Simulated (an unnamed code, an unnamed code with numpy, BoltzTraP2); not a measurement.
# Strain and the band edges of SnSe, part 2 of 2

Wanted: volume and shear deformation potentials of SnSe, with elastic constants from the same runs.

unnamed code; DFT PBEsol, scalar-relativistic, plane waves, PAW.

So far. Step 5 (Strained cell: uniform, -0.5 %): The pressure is -0.51 GPa.

The database entry behind the starting cell differs from later determinations by our own check (an axis about 0.9 % long against later determinations), so it need not match the best structure at ambient conditions.

### 11. Strained cell: along z, -0.5 %

The cell differs from the one that the last finished run ended in (c 4.482 → 4.438 Å).

File input.yaml:

```yaml
crystal:
  lattice:
    - [11.42, 0.0, 0.0]
    - [0.0, 4.19, 0.0]
    - [0.0, 0.0, 4.4377]
  atoms:
    - { symbol: Sn, position: [0.1177873131, 0.25, 0.1081147468] }
    - { symbol: Sn, position: [0.3822126869, 0.75, 0.6081147468] }
    - { symbol: Sn, position: [0.6177873131, 0.25, 0.3918852532] }
    - { symbol: Sn, position: [0.8822126869, 0.75, 0.8918852532] }
    - { symbol: Se, position: [0.3571540026, 0.25, 0.0209364519] }
    - { symbol: Se, position: [0.1428459974, 0.75, 0.5209364519] }
    - { symbol: Se, position: [0.8571540026, 0.25, 0.4790635481] }
    - { symbol: Se, position: [0.6428459974, 0.75, 0.9790635481] }
kpoints:
  mp_grid: { grid: [4, 8, 6] }
hamiltonian:
  xc: pbesol
scf:
  occupations: { method: gaussian, width: 0.01 }
  n_extra_bands: 9
output:
  forces: true
  stress: true
  eigenvalues: true
  eigenstates:
    kpoints:
      - [0.0, -0.323941861, 0.0]
      - [0.0, -0.348805279, -0.239132681]
      - [0.0, -0.348805279, 0.239132681]
      - [0.0, 0.0, -0.068685741]
      - [0.0, 0.0, -0.338512646]
  write_potential: true
  volumetric_format: npy
relax:
  adjacent_minimum: "off"
  f_tol: 0.002
  max_steps: 30
```

On the command line:

```sh
$ dft run input.yaml --threads 4 --pin off --max-ram 16384MiB --backend cpu --events-out ev --progress --plain --runs-dir out
```

Wall time 64 s (4 threads of Arm Neoverse V2, shared host); peak memory 1.1 GiB; 4.2 min of CPU time.

From the run's Fermi level; bands 1 to 60 are filled. Levels at the listed points:

| k1 | k2 | k3 | band 58 (eV) | band 59 (eV) | band 60 (eV) | band 61 (eV) | band 62 (eV) | band 63 (eV) |
| --- | --- | --- | --- | --- | --- | --- | --- | --- |
| 0 | -0.3239 | 0 | -1.248 | -1.095 | -0.4686 | 0.1389 | 0.9526 | 1.444 |
| 0 | -0.3488 | -0.2391 | -1.788 | -1.364 | -0.9396 | 0.3212 | 1.597 | 1.795 |
| 0 | -0.3488 | 0.2391 | -1.788 | -1.364 | -0.9396 | 0.3212 | 1.597 | 1.795 |
| 0 | 0 | -0.0687 | -1.364 | -1.143 | -0.9125 | 0.3538 | 2.224 | 2.598 |
| 0 | 0 | -0.3385 | -1.055 | -0.8655 | -0.3119 | 0.4561 | 1.014 | 1.047 |

### 12. Deformation potentials

Levels of different cells share no zero. Differences between bands need none; single edges are taken against the potential at the nuclei and a deep semicore band.

This step: DFT PBEsol, scalar-relativistic, plane waves, PAW (unnamed code with numpy post-processing).

This step gave:

```yaml
modulus_for_uniform_scaling_voigt: 31.7 GPa
conduction_volume_potential: 0.482 eV, from the deepest semicore band
valence_volume_potential: -2.716 eV, from the deepest semicore band
longitudinal_constants: 63.2, 70.9, 33.6 GPa, along x, y and z of the run's Cartesian frame, ions relaxed
effective_acoustic_potentials: 1.37, 2.89 eV, electrons and holes, as the scattering model takes them: the volume part, with a shear part where a uniaxial potential or b and d were obtained; below cubic symmetry the r.m.s. over the strain directions that were run, each counted once
bulk_modulus: 29 GPa
volume_deformation_potential_of_the_gap: 3.198 eV, dE_gap/dlnV
pressure_coefficient_of_the_gap: -85.4 meV/GPa
```

Central differences at +-0.005; hydro per unit volume strain; mean over a degenerate set; potential at the nuclei: smooth potential under a Gaussian of 0.2 Å, mean over atoms; neither reference gives absolute potentials. Deformation, by row:

| strain | band | point | kx (Å⁻¹) | ky (Å⁻¹) | kz (Å⁻¹) | dE/d(strain), from the electrostatic potential at the nuclei (eV) | the same from the deepest semicore band (eV) | lowest branch less the mean (eV) | highest branch less the mean (eV) |
| --- | --- | --- | --- | --- | --- | --- | --- | --- | --- |
| hydro | conduction | Γ-Y 0.65 | 0 | -0.486 | 0 | 1.036 | 0.482 | - | - |
| hydro | conduction | (0,0.35,0.24) | 0 | -0.523 | -0.337 | 0.807 | 0.253 | - | - |
| hydro | conduction | Γ-Z 0.14 | 0 | 0 | -0.097 | 1.769 | 1.215 | - | - |
| hydro | valence | Γ-Z 0.68 | 0 | 0 | -0.477 | -2.162 | -2.716 | - | - |
| xx | conduction | Γ-Y 0.65 | 0 | -0.486 | 0 | -0.152 | -0.823 | - | - |
| xx | conduction | (0,0.35,0.24) | 0 | -0.523 | -0.337 | -1.478 | -2.149 | - | - |
| xx | conduction | Γ-Z 0.14 | 0 | 0 | -0.097 | -5.666 | -6.337 | - | - |
| xx | valence | Γ-Z 0.68 | 0 | 0 | -0.477 | -1.463 | -2.133 | - | - |
| yy | conduction | Γ-Y 0.65 | 0 | -0.486 | 0 | 3.083 | 2.218 | - | - |
| yy | conduction | (0,0.35,0.24) | 0 | -0.523 | -0.337 | 2.478 | 1.612 | - | - |
| yy | conduction | Γ-Z 0.14 | 0 | 0 | -0.097 | 5.199 | 4.334 | - | - |
| yy | valence | Γ-Z 0.68 | 0 | 0 | -0.477 | -2.997 | -3.863 | - | - |
| zz | conduction | Γ-Y 0.65 | 0 | -0.486 | 0 | 0.139 | -0.009 | - | - |
| zz | conduction | (0,0.35,0.24) | 0 | -0.523 | -0.337 | 1.316 | 1.168 | - | - |
| zz | conduction | Γ-Z 0.14 | 0 | 0 | -0.097 | 5.569 | 5.421 | - | - |
| zz | valence | Γ-Z 0.68 | 0 | 0 | -0.477 | -2.213 | -2.361 | - | - |

One per cent more volume, by uniform scaling, moves the gap of 0.47 eV by +32 meV.

### 13. Outcome

| Quantity | Value |
| --- | --- |
| modulus for uniform scaling (Voigt) | 31.7 GPa |
| conduction volume potential | 0.482 eV, from the deepest semicore band |
| valence volume potential | -2.716 eV, from the deepest semicore band |
| longitudinal constants | 63.2, 70.9, 33.6 GPa, along x, y and z of the run's Cartesian frame, ions relaxed |
| effective acoustic potentials | 1.37, 2.89 eV, electrons and holes, as the scattering model takes them: the volume part, with a shear part where a uniaxial potential or b and d were obtained; below cubic symmetry the r.m.s. over the strain directions that were run, each counted once |
| bulk modulus | 29 GPa |
| volume deformation potential of the gap | 3.198 eV, dE_gap/dlnV |
| pressure coefficient of the gap | -85.4 meV/GPa |

In words: The gap changes by 3.20 eV per unit of uniform volume strain, and by -85 meV per GPa of hydrostatic pressure. Uniform shrinking of the cell narrows the gap. Pressure strains the axes unevenly, so the pressure coefficient follows from the strain along each axis and is not the volume potential over the bulk modulus. Differences between bands need no reference. Shifts of a single edge depend on the reference, and neither one used here is absolute. Spin–orbit coupling is left out, which can shift and split bands of the heavier elements. Principal masses come from a fit over all directions and scatter against single directions by up to about 15 % where the bands are not parabolic. Below cubic symmetry pressure strains the axes unequally, so the pressure coefficient is built from the potentials along the axes and differs from −a/B.

Calculation against experiment:

| quantity | measured | PBEsol |
| --- | --- | --- |
| band gap (least gap) (eV) | 0.88 | 0.47 (-0.41 eV) |

Measured values from pmc:6926679 (2019).

How well it matches: The band gap is off by -0.41 eV. An optical gap can lie under the band gap by the exciton's binding. Spin-orbit coupling, left out here, can change the gap with such heavy elements. Zero-point and thermal motion shift the measured gap.

[Launcher and loader lines and one remark on files are left out of these logs.]

[Logs are printed without paths, hosts, clocks, repeated set-up lines and the standing remarks that a program may print on its own settings, such as how far it seeks lower states.]

[Hosts, paths, dates, database ids (printed as entryN), source tags and the programs' standing remarks are cut or masked in the printed files.]
